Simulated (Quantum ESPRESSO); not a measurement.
AlP (F-43m): zone-centre phonons. It takes space group F-43m (No. 216, cubic). The conventional cell has a = 5.427 Å, b = 5.427 Å, c = 5.427 Å, α = 90.00°, β = 90.00°, γ = 90.00°. Nearest to Al lie 4 P at 2.35 Å. P has 4 Al at 2.35 Å nearest. Farther neighbours are not listed. The calculation used DFT LDA, scalar-relativistic, plane waves, PseudoDojo norm-conserving pseudopotentials in Quantum ESPRESSO 7.5, with cutoff 48 Ry, 8×8×8 k-mesh, fixed occupations, response threshold 1.00e-18, field response on, q point (0, 0, 0) in one of its runs. The space group after relaxation is F-43m. The volume per atom is 20.0 Å³. The gap on the k-mesh is 1.42 eV, the highest optical zone-centre mode (no LO-TO term) is 441.0 cm⁻¹ and the highest mode moved by the LO-TO term (probably not converged in the k mesh) is 493.6 cm⁻¹. The mean high-frequency dielectric constant (probably not converged in the k mesh) is 8.56. The largest Born charge in size (third of the trace) (probably not converged in the k mesh) is 2.25 e, the mean static dielectric constant (probably not converged in the k mesh) is 10.7 and the imaginary optical modes at the zone centre (no q mesh in this session) are none. At the LDA level the optical modes of AlP (F-43m) at the zone centre (no LO-TO term) lie at 441 cm⁻¹. Along the directions run, the highest mode that the macroscopic field moves lies at 494 cm⁻¹. The database entry behind the starting cell differs from later determinations by our own check (0.1 to 0.3 % short, probably kX units). The field response is not converged in its k mesh. ε∞, the Born charges and what follows from them are probably not converged in the k mesh. Left out of this account: PBE with PseudoDojo NC, since it is gradient-corrected and no frozen-mode check or second program bears its response out; PBEsol with PseudoDojo NC, since it is gradient-corrected and no frozen-mode check or second program bears its response out. What is said of the levels holds for those shown. These are harmonic frequencies at zero temperature: anharmonic shifts and linewidths and thermal expansion are left out.

Measured cost of this study's runs, whether or not they are used above (LDA, AlP, 2 atoms), on shared hosts:

| program | run | k-mesh | cutoff | hardware | runs | wall time |
| --- | --- | --- | --- | --- | --- | --- |
| Quantum ESPRESSO's pw.x | SCF | 6×6×6 | 48 Ry | 4 MPI ranks of Intel Xeon at 2.50GHz (Skylake/Cascade Lake) | 1 | 5.9 s |
| Quantum ESPRESSO's pw.x | cell relaxation | 8×8×8 | 58 Ry | 4 MPI ranks of Intel Xeon at 2.50GHz (Skylake/Cascade Lake) | 1 | 33 s |
| Quantum ESPRESSO's pw.x | SCF | 8×8×8 | 48 Ry | 4 MPI ranks of Intel Xeon at 2.50GHz (Skylake/Cascade Lake) | 1 | 17 s |
| Quantum ESPRESSO's ph.x | phonons by linear response | 8×8×8 | 48 Ry | 4 MPI ranks of Intel Xeon at 2.50GHz (Skylake/Cascade Lake) | 1 | 66 s |
| Quantum ESPRESSO's dynmat.x | zone-centre modes, IR and Raman | 8×8×8 | 48 Ry | 1 thread of Intel Xeon at 2.50GHz (Skylake/Cascade Lake) | 2 | 1.3 s each |

Each time is that of one step. Some steps read the files of earlier runs, which need not all be listed here.

[Hosts, paths, dates, database ids (printed as entryN), source tags and the programs' standing remarks are cut or masked in the printed files.]
